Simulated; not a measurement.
# Resistivity and sheet resistance of a 40 nm CoSn film with the current along c, by the Fuchs-Sondheimer model

CoSn is a metal built of kagome layers of cobalt, stacked along the hexagonal c axis. It conducts much better along c than within the layers, which makes it of interest for thin conductors in which the current can be kept to that axis. In such conductors the surfaces add to the resistance. We ask how much they add at 300 K in a single-crystal film 40 nm thick whose faces contain the c axis, with the current along c and walls that scatter fully diffusely.

## From the Boltzmann equation to the film resistivity

Let z run across the film, from 0 to d, and x along the current. We assume a bulk relaxation time τ that is the same for all states, and a spherical Fermi surface with speed v. The deviation g of the electron distribution from equilibrium then obeys

v_z ∂g/∂z + g/τ = e E v_x ∂f₀/∂ε

Far from any wall g has its bulk value. An electron that leaves a diffuse wall has lost its drift, and regains it over the mean free path λ = vτ. For electrons moving away from the wall at z = 0, at an angle θ to the normal,

g/g_bulk = 1 − exp(−z/(λ cos θ))

If a fraction p of the electrons is reflected specularly, matching g at both walls multiplies the exponential by (1 − p)/(1 − p e^(−κ/u)), where u = cos θ and κ = d/λ.

We now average over the thickness, and then over directions with the weight v_x² that each direction has in the current. This gives

σ/σ₀ = 1 − (3/2κ)(1 − p) ∫₀¹ (u − u³)(1 − e^(−κ/u))/(1 − p e^(−κ/u)) du

For κ ≫ 1 the exponentials drop out and the integral is 1/4. If the reciprocal of σ/σ₀ is also expanded to first order, the thick-film formula follows:

ρ ≈ ρ₀[1 + 3(1 − p)/(8κ)] = ρ₀ + 3(1 − p)ρ₀λ/(8d)

The surface term holds only the product ρ₀λ. In this model the product is a property of the Fermi surface and doesn't depend on temperature.

## Data for CoSn

| quantity | symbol | value | unit | origin |
| --- | --- | --- | --- | --- |
| bulk phonon-limited resistivity at 300 K along the current | ρ_0 | 4.094 | µΩ cm | computed [1] |
| product of resistivity and mean free path along the current, from the Fermi surface alone (constant mean free path) | ρ_0λ | 5.767 | 10⁻¹⁶ Ω m² | computed [1] |
| film thickness | d | 40 | nm | chosen condition |
| specularity for the what-if step | p | 0.2 | – | chosen condition |
| meshes of the full calculation: k mesh of the density; phonon wavevectors solved; fine mesh of the Fermi-surface sums (the scattering mesh) | meshes | 9×9×9; 3×3×3; 12×12×12 | – | computed [1] |
| change of the reference for this section from the next coarser mesh (it doesn't bound the error) | δ_sec | 4.3 | % | computed [1] |
| mass-enhancement coupling constant | λ_ep | 0.171 | – | computed [1] |
| transport coupling constant, mean of the axes | λ_tr | 0.179 | – | computed [1] |

[1] Computed: unnamed code, DFT PBE, scalar-relativistic, plane waves, PAW.

## The numbers

The mean free path is the product ρ₀λ divided by the resistivity, with 1 µΩ cm = 10⁻⁸ Ω m:

λ = 5.767×10⁻¹⁶ Ω m² / (4.094×10⁻⁸ Ω m) = 14.09 nm

The reduced thickness is

κ = 40 nm / 14.09 nm = 2.839

With diffuse walls, p = 0, the thick-film formula gives

ρ_thick = 4.094 µΩ cm × [1 + 3/(8 × 2.839)] = 4.63 µΩ cm

For the full formula we need the integral at this κ. Its integrand is tabulated here.

integrand of the Fuchs-Sondheimer integral for p = 0 (pure mathematics):

| u | (u − u³)(1 − e^(−κ/u)) |
| --- | --- |
| 0 | 0 |
| 0.100 | 0.0990 |
| 0.200 | 0.192 |
| 0.300 | 0.273 |
| 0.400 | 0.336 |
| 0.500 | 0.374 |
| 0.600 | 0.381 |
| 0.700 | 0.351 |
| 0.800 | 0.280 |
| 0.900 | 0.164 |
| 1.00 | 0 |

The integral is found with the trapezoid rule: divide the range of u into many equal steps, add the integrand at the inner points and multiply by the step width, since both end values are zero. The result is

I = 0.2472

Simpson's rule on the eleven tabulated points comes within about a per cent of this. The resistivity is then

ρ_FS = 4.094 µΩ cm / [1 − 3 × 0.2472/(2 × 2.839)] = 4.71 µΩ cm

The integral is within about one per cent of its limit 1/4. The gap between the two formulas therefore comes almost wholly from expanding the reciprocal, not from dropping the exponential.

Dividing by the thickness gives the resistance per square:

R_s = ρ_FS/d = 4.71×10⁻⁸ Ω m / (40×10⁻⁹ m) = 1.18 Ω per square

If the walls reflected a fifth of the electrons specularly, p = 0.2, the thick-film formula would give

ρ_p = 4.094 µΩ cm × [1 + 3 × (1 − 0.2)/(8 × 2.839)] = 4.53 µΩ cm

This is about 0.1 µΩ cm below the diffuse value from the same formula.

| step | symbol | value | unit |
| --- | --- | --- | --- |
| bulk mean free path | λ | 14.09 | nm |
| reduced thickness | κ | 2.839 | – |
| thick-film formula | ρ_thick | 4.63 | µΩ cm |
| Fuchs-Sondheimer integral for p = 0 | I | 0.2472 | – |
| resistivity from the full integral | ρ_FS | 4.71 | µΩ cm |
| sheet resistance | R_s | 1.18 | Ω per square |
| thick-film formula with partly specular surfaces | ρ_p | 4.53 | µΩ cm |

## Against a film solved on the computed Fermi surface

The reference is a fuller calculation, not a measurement. It solves the film with diffuse walls on the Fermi surface computed with the PBE functional, and gives each state its own velocity and scattering rate.

| quantity | estimate | reference | unit | estimate less reference |
| --- | --- | --- | --- | --- |
| film resistivity, full integral | 4.71 | 4.36 (a) | µΩ cm | +0.35 (+8.0 %) |
| film resistivity, thick-film formula | 4.63 | 4.36 (a) | µΩ cm | +0.27 (+6.2 %) |

(a) Full calculation, as in [1].

The full integral is 8.0 % too high. Most of the resistivity, however, is the bulk value put in at the start. Counted from that value, the walls add 0.62 µΩ cm in the model and 0.27 µΩ cm in the reference, so the model overstates the surface effect by more than a factor of two. The thick-film formula comes closer only because its expansion error happens to lower the result.

The main physical cause is the anisotropy of CoSn. In a thick film, a state loses a share |v_z|τ/d of its current to the walls. In the full calculation the root-mean-square velocity at the Fermi level is roughly four times as large along c as within the layers. The states that carry the current therefore move mainly along the film and less across it than on a sphere, which lowers the wall loss. To explain the whole miss, the velocity across the film, weighted by current, would have to be less than half that of the sphere.

A spread of relaxation times alone would act the other way. A state's current grows as τ and the share it loses grows as τ again, so long-lived states raise the wall loss above that for one mean path. The treatment of small-angle scattering should matter little, since the coupling constants λ_ep = 0.171 and λ_tr = 0.179 are close.

The reference is itself uncertain. It changed by 4.3 %, or about 0.2 µΩ cm, from the next coarser mesh, and this change doesn't bound its error. That is more than half the miss and most of the reference's own surface term. The exact size of the miss at 40 nm is therefore not firm. The overestimate itself stands, since for much thinner films, where the walls weigh far more, the full calculation also gives a surface term of only about half that of the thick-film formula, and less than half that of the full integral.

## Which input limits the accuracy

For this film the model's answer is 4.71 µΩ cm, or 1.18 Ω per square. Its weakest input is the bulk resistivity ρ₀, which is not yet converged in the scattering mesh and rests on phonons solved on only a 3×3×3 mesh.

At fixed ρ₀λ, the thick-film formula passes any error in ρ₀ on to ρ unchanged. A doubt of roughly 20 % in ρ₀ would move the film resistivity by about 0.8 µΩ cm and R_s by about 0.2 Ω per square, which is more than the whole surface term. An error of 10 % in ρ₀λ would move the resistivity by only about 0.05 µΩ cm. The comparison above doesn't test ρ₀, because model and reference rest on the same level of theory for the electrons and phonons.

The surface term grows as 1/d, so in thinner films the product ρ₀λ and the shape of the Fermi surface gain weight. For the 40 nm film, the model gives a useful estimate of the total resistivity if ρ₀ is sound, but only the order of magnitude of what the surfaces add.

Measured cost of this study's runs, whether or not they are used above (PBE, CoSn, 6 atoms, cutoff 420 eV), all on 1 × NVIDIA GB200 (shared by up to 2 runs) with 16 threads of Arm Neoverse V2, shared host:

| run | k-mesh | q-mesh | dense mesh | runs | wall time |
| --- | --- | --- | --- | --- | --- |
| cell relaxation | 6×6×6 | – | – | 2 | 3.9 to 4.2 s each |
| DFPT phonons and electron-phonon coupling | 9×9×9 | 3×3×3 | 12×12×12 | 1 | 2.1 min |

[Starting structures of one or more of these runs were taken from the Materials Project.]
